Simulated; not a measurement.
# Screening in Ga2Se3 (Cc), part 2 of 2

Wanted: ε∞ of Ga2Se3 (Cc) from perturbation theory, a sum over states and the RPA step of G0W0, with cost.

Linear response on LDA, plane waves, PAW. Known limits of the many-body steps: not at the basis limit; no spin-orbit coupling; coarse k mesh.

So far. Step 2 (Response to a homogeneous field): One over ε∞ averages 0.12, well under the quarter of exact exchange in PBE0, which by this rule of thumb may open the gap too far. Step 3 (Independent-particle spectrum): The sum gives ε∞ = 9.41, 9.43 and 9.83 without local fields.

### Step 4. RPA screening from the G0W0 run

G0W0 replaces the xc potential by the self-energy, built once from these orbitals. Only a window of levels is corrected, while the sums run over the empty bands that the input names. This step takes PAW set soft_1 files.

This step: G0W0 on LDA, plane waves, PAW; PAW set soft_1.

The input, input.yaml:

```yaml
crystal:
  lattice:
    - [3.33, -5.825, 0.0]
    - [3.33, 5.825, 0.0]
    - [-2.0713146338, 0.0, 6.3297121331]
  atoms:
    - { symbol: Ga, position: [0.2131, 0.7267, 0.9967] }
    - { symbol: Ga, position: [0.7267, 0.2131, 0.4967] }
    - { symbol: Ga, position: [0.5798, 0.4202, 0.0] }
    - { symbol: Ga, position: [0.4202, 0.5798, 0.5] }
    - { symbol: Se, position: [0.6161, 0.1017, 0.1073] }
    - { symbol: Se, position: [0.1017, 0.6161, 0.6073] }
    - { symbol: Se, position: [0.2504, 0.414, 0.1116] }
    - { symbol: Se, position: [0.414, 0.2504, 0.6116] }
    - { symbol: Se, position: [0.9481, 0.7895, 0.1368] }
    - { symbol: Se, position: [0.7895, 0.9481, 0.6368] }
kpoints:
  mp_grid: { grid: [4, 4, 2] }
hamiltonian:
  xc: lda
  pseudopotentials: { kind: paw, paw: { folder: soft_1 }, xc_functional: pbe }
scf:
  occupations: { method: fixed }
gw:
  n_empty_bands: 1024
  ecut_chi: 150.0
  qp_bands: [v3, c3]
  qp_kpoints: band_edges
  screening: { model: contour_deformation }
```

Launch:

```
$ dft run input.yaml --threads 3 --pin off --max-ram 92160MiB --backend cuda --events-out ev --progress --plain --runs-dir out --devices 1 --max-vram 13GiB
```

Numbers of over 12 decimals in the logs are rounded to 6 here.

The program printed:

```text
GPUs: using 1 of 1 available (devices: 1).
[...]
GPU FFT provider: cuFFT
GPU libraries: cuBLAS 13.8.2, cuFFT 12.4.0, cuSOLVER 12.3.4
Crystal: 10 atoms, lattice volume = 245.558 Å³
Basis set: ecut = 420 eV, 4803 PW (Γ)
Bands: 89, of which v1, the nominal top of the filled ones, is band 74 counted from 1 (73 counted from 0)
Symmetry: 2 space group operations
[...]
k-points: 14 of 32 (time reversal used)
[...]
1    73      6.0955   -17.6461     1.7697   -15.3375  0.7348     5.5442     5.5565  root
[...]
12    74      6.3456   -17.7341     1.8068   -15.3783  0.7343     5.7839     5.7965  root
    12    75      8.0599   -10.3196    -3.8240   -14.6675  0.7683     8.5929     8.5837  root
    12    76      8.3221    -8.9555    -3.8813   -13.2724  0.7700     8.7638     8.7577  root
    12    77      8.6438    -7.3570    -3.8238   -11.5217  0.7791     8.9881     8.9847  root
[key lines of the parts left out:]
SCF converged after 10 iterations
Free energy (F): -47132.901070 eV
Fermi energy:    6.512024 eV
```

It took 2.2 min on 1 × NVIDIA H100 80GB HBM3 (shared by 6 runs) with 3 threads of AMD EPYC 7R13 (Zen 3), shared host; peak memory 4.9 GiB.

This step gave:

| Property | Result |
| --- | --- |
| bands summed | 1098 |
| RPA ε∞ on this mesh (eigenvalues) | 8.689, 9.213, 11.66 |
| plane waves in the screening matrix | 1033 |
| G0W0 gap on the mesh | 2.046 eV |
| k of the valence top | 0, 0, 0 |
| k of the conduction bottom | 0, 0, 0 |
| starting gap on the mesh | 0.9838 eV |
| least direct G0W0 gap on the computed points | 2.046 eV |

The gap on the mesh goes from 0.98 eV to 2.05 eV, a correction of +1.06 eV. Between the two edge states, bare exchange in place of the xc potential would open the gap by 6.39 eV, and correlation takes back 5.33 eV.

Mean over the mesh in bins of 0.25 1/Å. The static inverse dielectric function, diagonal by length of q+G:

length of q+G (Å⁻¹), static inverse dielectric function, diagonal and a bar from the least value:
```
     0.28      0.153 
     0.53      0.207 ##
     0.76      0.270 ####
     1.02      0.353 #######
     1.25      0.422 ##########
     1.50      0.501 #############
     1.75      0.570 ###############
     2.00      0.637 #################
     2.26      0.695 ####################
     2.51      0.742 #####################
     2.76      0.781 #######################
     3.00      0.813 ########################
     3.25      0.841 #########################
     3.50      0.867 ##########################
     3.76      0.891 ###########################
     4.01      0.910 ###########################
     4.26      0.927 ############################
     4.50      0.940 ############################
     4.75      0.951 #############################
     5.00      0.959 #############################
     5.25      0.967 #############################
     5.50      0.973 ##############################
     5.75      0.978 ##############################
     6.00      0.983 ##############################
     6.20      0.985 ##############################
```

### Step 5. The values together

Times are wall times on 1 × NVIDIA H100 80GB HBM3 (shared by 6 runs) with 3 threads of AMD EPYC 7R13 (Zen 3), shared host, good to a factor of about two.

```
                                          method                             mesh  ε∞, low  middle   high  mean     time
perturbation theory (local fields and xc kernel)  4×4×4 (response on 1000 points)     8.27    8.31   8.95  8.51  2.8 min
               sum over states (no local fields)                            4×4×4     9.41    9.43   9.83  9.56  3.9 min
           RPA with local fields, on the GW mesh                            4×4×2     8.69    9.21  11.66  9.85  2.2 min
```

### Step 6. Outcome

| Item | Value |
| --- | --- |
| perturbation theory (local fields and xc kernel) | 8.27, 8.31, 8.95 |
| sum over states (no local fields) | 9.41, 9.43, 9.83 |
| RPA with local fields, on the GW mesh | 8.69, 9.21, 11.66 |

**Reading.** Mean Born effective charge: Ga1 2.63, Ga3 2.63, Se5 -1.79, Se7 -1.83, Se9 -1.64 e. The ε₂ (xx) has its highest peak at 4.9 eV. The loss function (xx) has its highest peak at 17.9 eV. The sum without local fields gives 9.56 in the mean against 8.51 by perturbation theory; local fields lower ε∞ and the xc kernel gives part of it back, though the sum also carries the error of its own mesh. The RPA values on the 4×4×2 mesh average 1.16 times those of perturbation theory (means 9.85 and 8.51, which can hide unlike anisotropies). Without the xc kernel RPA should lie a little lower; it lies higher here. Perturbation theory sums its response on a denser mesh of its own, so the coarser sum of the GW run is the likely cause. LDA usually puts the gap too low, which tends to raise ε∞. Ions are clamped, so the lattice part of the static constant is not in these numbers.

[Paths, hosts, dates, memory and timing lines, banners, echoed tables and standing remarks are left out of the program output.]

[Logs are printed without paths, hosts, clocks, repeated set-up lines and the standing remarks that a program may print on its own settings, such as how far it seeks lower states.]

[Runs of the session that timed out or met a known fault of the program may be left out.]

[Cells called generated may have been cut or substituted from an entry of the Crystallography Open Database or the Materials Project.]

[Hosts, paths, dates, database ids (printed as entryN), source tags and the programs' standing remarks are cut or masked in the printed files.]
